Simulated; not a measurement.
**The self-interstitial S_i (4-fold void) in CdS (F-43m) at charge −1**

Aim: the structure, spin and electronic states of S_i (4-fold void) in CdS (F-43m) with charge −1. The model is a cell of 54 host atoms with 1 S put in.

Program: an electronic-structure code. Level of theory: plane-wave PAW DFT, r2SCAN; relaxation and single points of a defect supercell at fixed charge in a uniform background. Results are calculated unless marked as measured.

## 1. Starting point

The cell holds 55 atoms: 27 Cd and 28 S. Cell: a = 12.471 Å, b = 12.471 Å, c = 12.471 Å, α = 60.0°, β = 60.0°, γ = 60.0°. It derives from CdS (space group F-43m). Nearest the centre at fractional (0.083, 0.750, 0.750): S55 at 0.00 Å, Cd17 at 2.55 Å, Cd13 at 2.55 Å, Cd5 at 2.55 Å, Cd35 at 2.55 Å, S52 at 2.94 Å, S48 at 2.94 Å, S54 at 2.94 Å. The cell carries charge −1.

Known beforehand: the electronic dielectric constant, 6.49, and the static one, 10.34, computed on the host (DFPT, PBEsol, on the r2SCAN cell), and a cell off the functional's own equilibrium shifts the ionic part.

The cell's shortest repeat is 12.5 Å.

The total moment is held at 1 μB.

## 2. Relaxation, r2SCAN

Random displacements of about 0.05 Å break the site symmetry at the start, so that the relaxation can reach a distorted minimum if there is one. Forces are taken at one point at (¼, ¼, ¼). The cell holds 1 electron more than the neutral one, with a uniform background that keeps it neutral on the whole. The electron count is odd, so at least one spin is unpaired; this run locks the moment at 1 μB.

qm1_M1.relax/input.yaml

```yaml
crystal:
  lattice:
    - [0.0, 8.81802939, 8.81802939]
    - [8.81802939, 0.0, 8.81802939]
    - [8.81802939, 8.81802939, 0.0]
  atoms:
    - { symbol: Cd, position: [0.0, 0.0, 0.0] }
    - { symbol: S, position: [0.25, 0.25, 0.25] }
    - { symbol: Cd, position: [0.0, 0.0, 0.33333333] }
    - { symbol: S, position: [0.25, 0.25, 0.58333333] }
    - { symbol: Cd, position: [0.0, 0.0, 0.66666667] }
    - { symbol: S, position: [0.25, 0.25, 0.91666667] }
    - { symbol: Cd, position: [0.0, 0.33333333, 0.0] }
    - { symbol: S, position: [0.25, 0.58333333, 0.25] }
    - { symbol: Cd, position: [0.0, 0.33333333, 0.33333333] }
    - { symbol: S, position: [0.25, 0.58333333, 0.58333333] }
    - { symbol: Cd, position: [0.0, 0.33333333, 0.66666667] }
    - { symbol: S, position: [0.25, 0.58333333, 0.91666667] }
    - { symbol: Cd, position: [0.0, 0.66666667, 0.0] }
    - { symbol: S, position: [0.25, 0.91666667, 0.25] }
    - { symbol: Cd, position: [0.0, 0.66666667, 0.33333333] }
    - { symbol: S, position: [0.25, 0.91666667, 0.58333333] }
    - { symbol: Cd, position: [0.0, 0.66666667, 0.66666667] }
    - { symbol: S, position: [0.25, 0.91666667, 0.91666667] }
    - { symbol: Cd, position: [0.33333333, 0.0, 0.0] }
    - { symbol: S, position: [0.58333333, 0.25, 0.25] }
    - { symbol: Cd, position: [0.33333333, 0.0, 0.33333333] }
    - { symbol: S, position: [0.58333333, 0.25, 0.58333333] }
    - { symbol: Cd, position: [0.33333333, 0.0, 0.66666667] }
    - { symbol: S, position: [0.58333333, 0.25, 0.91666667] }
    - { symbol: Cd, position: [0.33333333, 0.33333333, 0.0] }
    - { symbol: S, position: [0.58333333, 0.58333333, 0.25] }
    - { symbol: Cd, position: [0.33333333, 0.33333333, 0.33333333] }
    - { symbol: S, position: [0.58333333, 0.58333333, 0.58333333] }
    - { symbol: Cd, position: [0.33333333, 0.33333333, 0.66666667] }
    - { symbol: S, position: [0.58333333, 0.58333333, 0.91666667] }
    - { symbol: Cd, position: [0.33333333, 0.66666667, 0.0] }
    - { symbol: S, position: [0.58333333, 0.91666667, 0.25] }
    - { symbol: Cd, position: [0.33333333, 0.66666667, 0.33333333] }
    - { symbol: S, position: [0.58333333, 0.91666667, 0.58333333] }
    - { symbol: Cd, position: [0.33333333, 0.66666667, 0.66666667] }
    - { symbol: S, position: [0.58333333, 0.91666667, 0.91666667] }
    - { symbol: Cd, position: [0.66666667, 0.0, 0.0] }
    - { symbol: S, position: [0.91666667, 0.25, 0.25] }
    - { symbol: Cd, position: [0.66666667, 0.0, 0.33333333] }
    - { symbol: S, position: [0.91666667, 0.25, 0.58333333] }
    - { symbol: Cd, position: [0.66666667, 0.0, 0.66666667] }
    - { symbol: S, position: [0.91666667, 0.25, 0.91666667] }
    - { symbol: Cd, position: [0.66666667, 0.33333333, 0.0] }
    - { symbol: S, position: [0.91666667, 0.58333333, 0.25] }
    - { symbol: Cd, position: [0.66666667, 0.33333333, 0.33333333] }
    - { symbol: S, position: [0.91666667, 0.58333333, 0.58333333] }
    - { symbol: Cd, position: [0.66666667, 0.33333333, 0.66666667] }
    - { symbol: S, position: [0.91666667, 0.58333333, 0.91666667] }
    - { symbol: Cd, position: [0.66666667, 0.66666667, 0.0] }
    - { symbol: S, position: [0.91666667, 0.91666667, 0.25] }
    - { symbol: Cd, position: [0.66666667, 0.66666667, 0.33333333] }
    - { symbol: S, position: [0.91666667, 0.91666667, 0.58333333] }
    - { symbol: Cd, position: [0.66666667, 0.66666667, 0.66666667] }
    - { symbol: S, position: [0.91666667, 0.91666667, 0.91666667] }
    - { symbol: S, position: [0.083333, 0.75, 0.75] }
  host:
    repeats: [3, 3, 3]
    atoms:
      - { symbol: Cd, position: [0.0, 0.0, 0.0] }
      - { symbol: S, position: [0.75, 0.75, 0.75] }
total_charge: -1
basis:
  ecutwfc: 500
  xc_grid: 2
hamiltonian:
  xc: r2scan
  pseudopotentials: { kind: paw, paw: { folder: soft_1 } }
kpoints:
  mp_grid: { grid: [1, 1, 1], shift: [0.25, 0.25, 0.25] }
magnetization:
  spin_polarized: true
  initial_magnetization: 1
  spin_locking: { lock_magnetization: hard }
scf:
  occupations: { method: fixed }
  max_iter: 60
output:
  forces: true
  charged_corrections:
    epsilon: 6.49
    static_epsilon: 10.34
    defect_position: [0.083333, 0.75, 0.75]
relax:
  f_tol: 0.02
  max_steps: 80
  random_displacement: { amplitude: 0.05, seed: 8809 }
checkpoint:
  write: "../qm1_M1.relax.run"
  compress: false
  write_wavefunctions: true
  write_every: 100000
```

Started as:

```
> dft run input.yaml --threads 6 --pin off --max-ram 37683MiB --backend cuda --events-out ev --progress --plain --runs-dir out
```

Numbers of over 12 decimals in the logs are rounded to 6 here.

Log:

```text
[... repeated set-up lines and file paths are left out, and long positions are rounded to six places ...]
Warning: This run holds its total moment fixed (magnetization.spin_locking.lock_magnetization: hard) and mixes its density by anderson or broyden (scf.mixing.algorithm, typed or taken by auto). [...]
Engine: dft, x86_64-unknown-linux-gnu
Pseudopotentials: kind: paw
Pseudopotential: Cd, paw, valence charge 20, recommended cutoff 500 eV (meta_gga), soft_1/Cd.paw
Pseudopotential: S, paw, valence charge 6, recommended cutoff 500 eV (meta_gga), soft_1/S.paw
Functional definition: r2SCAN
  parameter k0 = 0.174
  parameter k1 = 0.065
  parameter a1 = 4.9479
  exchange = r2scan_x(k0 = k0, k1 = k1, a1 = a1)
  correlation = r2scan_c
device memory: the entry about to start is reckoned to put 10.0 GiB on a device that reports 67.8 GiB free
GPU FFT provider: cuFFT
GPU libraries: cuBLAS 13.8.2, cuFFT 12.4.0, cuSOLVER 12.3.4
Crystal: 55 atoms, lattice volume = 1371.338 Å³
Basis set: ecut = 500 eV, 34717 PW (Γ), exchange–correlation on 192×192×192 points (8 copies of the dense FFT grid, shifted against one another)
Bands: 426, of which v1, the nominal top of the filled ones, is band 355 counted from 1 (354 counted from 0)
Symmetry: 1 space group operations
k-points: 1
Non-local potential: Cd, projectors of the file, l = 0: 3, l = 1: 2, l = 2: 2, l = 3: 1
Non-local potential: S, projectors of the file, l = 0: 2, l = 1: 2, l = 2: 1
PAW form: soft (Blöchl's): semilocal exchange-correlation on the pseudo side does not see the compensation charge
PAW frozen core: Cd, regenerated for the run's functional (the file was generated under x = pbe(κ = 0.804, μ = 0.219515), c = pbe(β = 0.066725))
PAW frozen core: S, regenerated for the run's functional (the file was generated under x = pbe(κ = 0.804, μ = 0.219515), c = pbe(β = 0.066725))
PAW one-centre angular grid: Cd, 590 points (default); XC on 160 Gauss nodes
PAW one-centre angular grid: S, 302 points (default); XC on 160 Gauss nodes
Initial density: superposition of atomic densities (chi_scale 0.1, normalization cell, long waves kept (reshape's long-wave potential 0.14 eV rms))
Starting moments: Σ|m| = 1 μB on 55 of 55 sites
Initial wavefunctions: pseudopotential atomic-orbital guess
GPU buffer pool allocated for 884736 grid points (all kernels)
GPU transforms: local potential: pruned to the plane-wave sphere, on 90×90×90; band sums: pruned to the plane-wave sphere, on 96×96×96
Functional: x = r2scan, c = r2scan; τ floored in thin density (d = 2e-4 eV/Å³)
iter 1 solved again at ethr=1.42e-3 eV; its pass at ethr=3.10e-3 eV (dr2=1.00e1 eV) is discarded
SCF iter   1: F=—  HF=-248634.105578 eV  |F-HF|=—  |Δ(HF+E_count)|=         —  Δρ=1.52e-2 (↑1.45e-2 ↓1.52e-2)  dr2=1.00e1  dr2_τ=1.44e-1  dr2_m=8.42e-2  M=1.000 μB ∫|m|=1.053 μB  β_m=1.20  ethr=1.42e-3  ⟨swp⟩=1.0  Hψ=3414  notcnv=0  defer=124
preconditioner: auto → Resta (q_TF=auto, 2.444 Å⁻¹)  ε∞=4.4  [insulator: Δε(μ)=0.018 eV  Ē_g=12.144 eV  n_scr=330 (ndim 8)  ℏωp=22.3 eV  f_vac=0.078  ε∞_Penn≈4.4]
spin=Collinear: Resta preconditioning applied to the charge; magnetization (m = ρ↑ − ρ↓) channel mixes plain (no charge-response kernel on spin).
SCF iter   2: F=—  HF=-248634.498026 eV  |F-HF|=—  |Δ(HF+E_count)|=   3.92e-1  Δρ=1.06e-2 (↑1.06e-2 ↓1.06e-2)  dr2=5.18e0  dr2_τ=7.29e-2  dr2_m=3.33e-3  M=1.000 μB ∫|m|=1.171 μB  β_m=1.20  ethr=1.41e-3  ⟨swp⟩=2.5  Hψ=1199  notcnv=0  defer=139  κ⁻¹=1.0e0(r=1)
SCF iter   3: F=—  HF=-248634.824615 eV  |F-HF|=—  |Δ(HF+E_count)|=   3.27e-1  Δρ=4.21e-3 (↑4.21e-3 ↓4.09e-3)  dr2=7.61e-1  dr2_τ=6.42e-3  dr2_m=5.01e-3  M=1.000 μB ∫|m|=1.262 μB  β_m=1.20  ethr=7.31e-4  ⟨swp⟩=2.5  Hψ=1336  notcnv=0  defer=139  κ⁻¹=8.2e-2(r=2)
SCF iter   4: F=—  HF=-248634.960302 eV  |F-HF|=—  |Δ(HF+E_count)|=   1.36e-1  Δρ=1.99e-3 (↑1.88e-3 ↓1.99e-3)  dr2=1.62e-1  dr2_τ=1.34e-3  dr2_m=6.25e-4  M=1.000 μB ∫|m|=1.208 μB  β_m=1.20  ethr=1.07e-4  ⟨swp⟩=2.5  Hψ=1226  notcnv=0  defer=139  κ⁻¹=1.5e-2(r=3)
SCF iter   5: F=—  HF=-248634.972614 eV  |F-HF|=—  |Δ(HF+E_count)|=   1.23e-2  Δρ=7.98e-4 (↑7.84e-4 ↓7.98e-4)  dr2=3.15e-2  dr2_τ=2.05e-4  dr2_m=6.49e-4  M=1.000 μB ∫|m|=1.190 μB  β_m=1.20  ethr=2.29e-5  ⟨swp⟩=2.5  Hψ=1336  notcnv=0  defer=139  κ⁻¹=3.1e-3(r=4)
SCF iter   6: F=—  HF=-248634.989440 eV  |F-HF|=—  |Δ(HF+E_count)|=   1.68e-2  Δρ=4.50e-4 (↑4.50e-4 ↓4.34e-4)  dr2=9.30e-3  dr2_τ=6.43e-5  dr2_m=1.21e-4  M=1.000 μB ∫|m|=1.201 μB  β_m=1.20  ethr=4.45e-6  ⟨swp⟩=2.5  Hψ=1223  notcnv=0  defer=139  κ⁻¹=1.2e-3(r=5)
SCF iter   7: F=—  HF=-248634.993869 eV  |F-HF|=—  |Δ(HF+E_count)|=   4.43e-3  Δρ=2.63e-4 (↑2.37e-4 ↓2.63e-4)  dr2=2.69e-3  dr2_τ=2.76e-5  dr2_m=5.70e-5  M=1.000 μB ∫|m|=1.202 μB  β_m=1.20  ethr=1.31e-6  ⟨swp⟩=2.0  Hψ=1284  notcnv=0  defer=139  κ⁻¹=2.8e-4(r=6)
SCF iter   8: F=—  HF=-248634.995066 eV  |F-HF|=—  |Δ(HF+E_count)|=   1.20e-3  Δρ=1.87e-4 (↑1.40e-4 ↓1.87e-4)  dr2=1.30e-3  dr2_τ=7.48e-6  dr2_m=1.98e-5  M=1.000 μB ∫|m|=1.198 μB  β_m=1.20  ethr=3.80e-7  ⟨swp⟩=2.0  Hψ=1219  notcnv=0  defer=139  κ⁻¹=3.6e-5(r=7)
SCF iter   9: F=—  HF=-248634.995354 eV  |F-HF|=—  |Δ(HF+E_count)|=   2.88e-4  Δρ=1.33e-4 (↑9.75e-5 ↓1.33e-4)  dr2=6.61e-4  dr2_τ=1.41e-6  dr2_m=6.44e-6  M=1.000 μB ∫|m|=1.199 μB  β_m=1.20  ethr=1.83e-7  ⟨swp⟩=3.0  Hψ=1467  notcnv=0  defer=139  κ⁻¹=1.6e-5(r=8)
SCF iter  10: F=—  HF=-248634.995345 eV  |F-HF|=—  |Δ(HF+E_count)|=   9.05e-6  Δρ=6.98e-5 (↑6.70e-5 ↓6.98e-5)  dr2=2.34e-4  dr2_τ=6.43e-7  dr2_m=2.87e-6  M=1.000 μB ∫|m|=1.199 μB  β_m=1.20  ethr=9.32e-8  ⟨swp⟩=3.0  Hψ=1685  notcnv=0  defer=139  κ⁻¹=1.2e-5(r=8)
SCF iter  11: F=—  HF=-248634.995308 eV  |F-HF|=—  |Δ(HF+E_count)|=   3.77e-5  Δρ=4.42e-5 (↑2.96e-5 ↓4.42e-5)  dr2=7.61e-5  dr2_τ=2.52e-7  dr2_m=3.66e-6  M=1.000 μB ∫|m|=1.199 μB  β_m=1.20  ethr=3.30e-8  ⟨swp⟩=3.0  Hψ=1466  notcnv=0  defer=139  κ⁻¹=2.0e-5(r=8)
SCF iter  12: F=—  HF=-248634.995313 eV  |F-HF|=—  |Δ(HF+E_count)|=   5.41e-6  Δρ=3.33e-5 (↑2.34e-5 ↓3.33e-5)  dr2=4.42e-5  dr2_τ=1.67e-7  dr2_m=1.56e-6  M=1.000 μB ∫|m|=1.199 μB  β_m=1.20  ethr=1.07e-8  ⟨swp⟩=2.5  Hψ=1219  notcnv=0  defer=139  κ⁻¹=6.8e-5(r=8)
SCF iter  13: F=—  HF=-248634.995324 eV  |F-HF|=—  |Δ(HF+E_count)|=   1.10e-5  Δρ=1.88e-5 (↑1.13e-5 ↓1.88e-5)  dr2=5.60e-6  dr2_τ=9.68e-8  dr2_m=1.45e-6  M=1.000 μB ∫|m|=1.199 μB  β_m=1.20  ethr=1.41e-9  ⟨swp⟩=2.5  Hψ=3179  notcnv=0  κ⁻¹=7.7e-5(r=8)
SCF iter  14: F=—  HF=-248634.995327 eV  |F-HF|=—  |Δ(HF+E_count)|=   3.24e-6  Δρ=2.31e-5 (↑6.76e-6 ↓2.31e-5)  dr2=7.01e-6  dr2_τ=5.81e-8  dr2_m=1.50e-6  M=1.000 μB ∫|m|=1.199 μB  β_m=1.20  ethr=7.89e-10  ⟨swp⟩=4.5  Hψ=2544  notcnv=0  κ⁻¹=1.7e-4(r=8)
[...]
SCF iter   4: F=—  HF=-248636.603416 eV  |F-HF|=—  |Δ(HF+E_count)|=   3.50e-4  Δρ=2.05e-5 (↑2.03e-5 ↓2.05e-5)  dr2=3.07e-5  dr2_τ=1.63e-7  dr2_m=1.18e-7  M=1.000 μB ∫|m|=1.181 μB  β_m=1.20  ethr=4.15e-8  ⟨swp⟩=2.0  Hψ=1424  notcnv=0  defer=127  κ⁻¹=1.2e-4(r=3)
SCF iter   5: F=—  HF=-248636.622177 eV  |F-HF|=—  |Δ(HF+E_count)|=   1.88e-2  Δρ=1.05e-5 (↑1.05e-5 ↓1.05e-5)  dr2=8.93e-6  dr2_τ=5.59e-8  dr2_m=1.84e-8  M=1.000 μB ∫|m|=1.181 μB  β_m=1.20  ethr=4.33e-9  ⟨swp⟩=2.0  Hψ=1192  notcnv=0  defer=127  κ⁻¹=7.0e-5(r=4)
SCF iter   6: F=—  HF=-248636.622178 eV  |F-HF|=—  |Δ(HF+E_count)|=   5.24e-7  Δρ=6.57e-6 (↑6.57e-6 ↓6.22e-6)  dr2=1.01e-6  dr2_τ=1.66e-8  dr2_m=1.40e-8  M=1.000 μB ∫|m|=1.181 μB  β_m=1.20  ethr=1.26e-9  ⟨swp⟩=2.0  Hψ=1236  notcnv=0  defer=127  κ⁻¹=1.3e-5(r=5)
SCF iter   7: F=—  HF=-248636.622179 eV  |F-HF|=—  |Δ(HF+E_count)|=   5.54e-7  Δρ=3.71e-6 (↑3.50e-6 ↓3.71e-6)  dr2=3.59e-7  dr2_τ=6.46e-9  dr2_m=2.92e-9  M=1.000 μB ∫|m|=1.181 μB  β_m=1.20  ethr=1.43e-10  ⟨swp⟩=2.5  Hψ=1303  notcnv=0  defer=127  κ⁻¹=5.4e-6(r=6)
SCF iter   8: F=—  HF=-248636.622179 eV  |F-HF|=—  |Δ(HF+E_count)|=   2.28e-7  Δρ=9.82e-7 (↑9.78e-7 ↓9.82e-7)  dr2=4.78e-8  dr2_τ=3.73e-10  dr2_m=2.52e-9  M=1.000 μB ∫|m|=1.181 μB  β_m=1.20  ethr=1.41e-11  ⟨swp⟩=2.0  Hψ=2945  notcnv=0  κ⁻¹=1.2e-6(r=7)
SCF iter   9: F=-248636.622179 eV  HF=-248636.622179 eV  |F-HF|=7.31e-9  |Δ(HF+E_count)|=   3.26e-8  Δρ=5.87e-7 (↑5.87e-7 ↓5.82e-7)  dr2=1.54e-8  dr2_τ=1.62e-10  dr2_m=8.64e-11  M=1.000 μB ∫|m|=1.181 μB  ethr=6.75e-12  ⟨swp⟩=4.0  Hψ=2148  notcnv=0
SCF 23 converged in 9 iterations: F = -248636.622179 eV  dr2 = 1.54e-8
relax step  23: F+E_penalty+E_count = -248636.62217879 eV  Δ(F+E_penalty+E_count) = -1.004e-3 eV  max|allowed force component| = 1.664e-2 eV/Å  Δτ_max = 0.0115 Å  (9 SCF iters, accepted)
NSCF: frozen V_eff on 1 k-points
the band table was solved once a step of the walk had ended and its energy, with any forces and stress, was formed, with the checks that follow a solve (4484 applications of the Hamiltonian). They found nothing against the state; [...]
iter 1 solved again at ethr=2.19e-12 eV; its pass at ethr=3.10e-3 eV (dr2=1.55e-8 eV) is discarded
SCF iter   1: F=—  HF=-248636.622179 eV  |F-HF|=—  |Δ(HF+E_count)|=         —  Δρ=5.87e-7 (↑5.87e-7 ↓5.83e-7)  dr2=1.54e-8  dr2_τ=1.62e-10  dr2_m=8.75e-11  M=1.000 μB ∫|m|=1.181 μB  β_m=1.20  ethr=2.19e-12  ⟨swp⟩=2.0  Hψ=3073  notcnv=0
SCF iter   2: F=-248636.622179 eV  HF=-248636.622179 eV  |F-HF|=5.91e-9  |Δ(HF+E_count)|=   3.17e-9  Δρ=4.43e-7 (↑4.40e-7 ↓4.43e-7)  dr2=9.36e-9  dr2_τ=6.61e-11  dr2_m=5.15e-12  M=1.000 μB ∫|m|=1.181 μB  ethr=2.17e-12  ⟨swp⟩=2.0  Hψ=1561  notcnv=0
SCF 24 converged in 2 iterations: F = -248636.622179 eV  dr2 = 9.36e-9
NSCF: frozen V_eff on 1 k-points
the band table was solved once a step of the walk had ended and its energy, with any forces and stress, was formed, with the checks that follow a solve (3329 applications of the Hamiltonian). They found nothing against the state; [...]
SCF converged after 2 iterations
Stability not checked: this state was not tested for a lower state beside it, because the mixer in use, unlike msr1, does not test its closes by its own steps (another_mixer; see scf.mixing.algorithm and scf.lower_state_search)
Magnetization: 1.0000 μB (355.0000 up, 354.0000 down)
Absolute magnetization: 1.1847 μB (∫|ρ↑−ρ↓|, with the PAW one-centre terms)
Spin contamination: 0.0062 ħ² per cell (⟨S²⟩ above its minimum at these occupations)
Per-site moments (μB) at R_I (Å): [(0.000927464, 1.026538), (-0.000284442, 1.039290), (0.00077106, 1.029655), [... 52 left out ...]
Free energy (F): -248636.622179 eV
Harris-Foulkes:  -248636.622179 eV  (|F-HF|=5.91e-9)
Internal energy: -248636.622179 eV  (E = F + TS)
E sigma→0 (E₀):  -248636.622179 eV
Fermi energy:    7.698492 (↑ 7.698492, ↓ 6.968943) eV
--- Per-component energies (eV) ---
  E_band       = -14484.983449
  E_kinetic    = 14866.210470
  E_local      = -110027.723668  (includes V_loc(G=0)·N_el)
  E_nonlocal   = 4245.890132
  E_hartree    = 50097.630678
  E_xc         = -6372.659246
  E_vxc        = -8355.315579  (∫ρ·V_xc dr)
  E_paw        = -128569.417806  (= ΣΔE_a)
  E_vpaw       = -15928.945446  (= ΣTr[D̂ρ^β])
  E_aug_tail   = 0.000310  (compensation charges beyond the density's cutoff)
  E_vtau       = 519.639674  (kinetic-family band-sum trace: ∫τ·v_τ [+ j·A + Jᵃ·Aᵃ] dr)
  E_ewald      = -72858.230933
  E_core_change = -18.322116  (= ΣΔE_core)
  E_smearing   = -0.000000  (= −TS)
  E_closure    = 0.000000  (closes the sum)
  E_deformation_potential = -12.652269  (in the stress; not in F)
  Σ components = -248636.622179   (vs F -248636.622179, Δ=0.00e0)
--- Forces (eV/Å), atoms counted from 1 ---
  atom   1  Cd     0.00641177     0.00015653    -0.00042279
  atom   2  S      0.00577109     0.00384329     0.00903825
  [... 2 atoms left out ...]
  atom   5  Cd     0.00643039     0.00490902    -0.00125423
  [... 4 atoms left out ...]
  atom  10  S      0.00796844     0.00206402    -0.00449826
  [... 1 atom left out ...]
  atom  12  S     -0.00105478    -0.01026356    -0.00295981
  atom  13  Cd     0.00029818     0.00201913    -0.00231908
  [... 3 atoms left out ...]
  atom  17  Cd    -0.00286017    -0.00234142    -0.00950891
  [... 17 atoms left out ...]
  atom  35  Cd     0.00116924     0.00843057    -0.00739059
  [... 12 atoms left out ...]
  atom  48  S      0.00165195    -0.00463545    -0.00847983
  [... 3 atoms left out ...]
  atom  52  S     -0.00110963    -0.00141452    -0.00233664
  [... 1 atom left out ...]
  atom  54  S     -0.00746982    -0.00106020     0.00301986
  atom  55  S      0.00249611    -0.00394920    -0.00384841
  max |Σ_I F_I| component: 1.21e-3 eV/Å
--- Charged-cell corrections in eV (Makov–Payne, q = -1.000 e, ε = 10.340) ---
  F (periodic)     = -248636.622179  (uncorrected; the corrections below are reported, never added to it)
  E_corr1          = +0.181020  (monopole, q²α_M/2εL)
  F Makov-Payne    = -248636.441159  (F + E_corr1; no measured alignment; for a localised charge, not one spread in a band: unchecked)
  no potential alignment in this run, which stands beside a crystal: run the host's input off dft write-host-input, and read the two finished runs by dft place-levels (neither reads a slab, a wire or a sheet, whose cell leaves a vacuum)
--- Band table (eV) ---
  k-point 0 ↑: bands = ["-97.7096", "-97.7031", "-97.6992", "-97.6977", [... 418 left out ...] "14.1451", "14.1648", "14.2097", "14.2760"]
  k-point 0 ↓: bands = ["-97.7096", "-97.7031", "-97.6993", "-97.6977", [... 418 left out ...] "14.1547", "14.1723", "14.2228", "14.2846"]
--- Relaxed structure (23 steps of the walk, 22 accepted, 0 SCFs on fresh bases) ---
  F+E_penalty+E_count = -248636.62217879 eV   max|allowed force component| = 1.664e-2 eV/Å
  atoms:
    - { symbol: Cd, position: [-0.013527, 0.007133, 0.002976] }
    - { symbol: S, position: [0.245740, 0.242796, 0.257287] }
    [... 2 atoms left out ...]
    - { symbol: Cd, position: [-0.051112, 0.021274, 0.683184] }
    [... 4 atoms left out ...]
    - { symbol: S, position: [0.268318, 0.563445, 0.578642] }
    [... 1 atom left out ...]
    - { symbol: S, position: [0.266819, 0.559054, 0.927616] }
    - { symbol: Cd, position: [0.016035, 0.686789, -0.028541] }
    [... 3 atoms left out ...]
    - { symbol: Cd, position: [0.019554, 0.692018, 0.663051] }
    [... 17 atoms left out ...]
    - { symbol: Cd, position: [0.358121, 0.630546, 0.673573] }
    [... 12 atoms left out ...]
    - { symbol: S, position: [0.918256, 0.589240, 0.915056] }
    [... 3 atoms left out ...]
    - { symbol: S, position: [0.887655, 0.938085, 0.576305] }
    [... 1 atom left out ...]
    - { symbol: S, position: [0.881784, 0.934737, 0.936979] }
    - { symbol: S, position: [0.119183, 0.804703, 0.712683] }
```

Elapsed: 53 s, on 1 × NVIDIA H100 80GB HBM3 with 6 threads of AMD EPYC 7R13 (Zen 3), shared host; peak memory 3.4 GiB; 1.7 min of CPU time.

[end of part 1 of 2]

[Logs are printed without paths, hosts, clocks, repeated set-up lines and the standing remarks that a program may print on its own settings, such as how far it seeks lower states.]

[Hosts, paths, dates, database ids (printed as entryN), source tags and the programs' standing remarks are cut or masked in the printed files.]

[A defect's name tells the site on which it was built; relaxed atoms can leave that site.]

[For some hosts the program warned that the k-mesh of the response run may be too coarse for force constants and the static dielectric constant; such warnings are not shown here.]
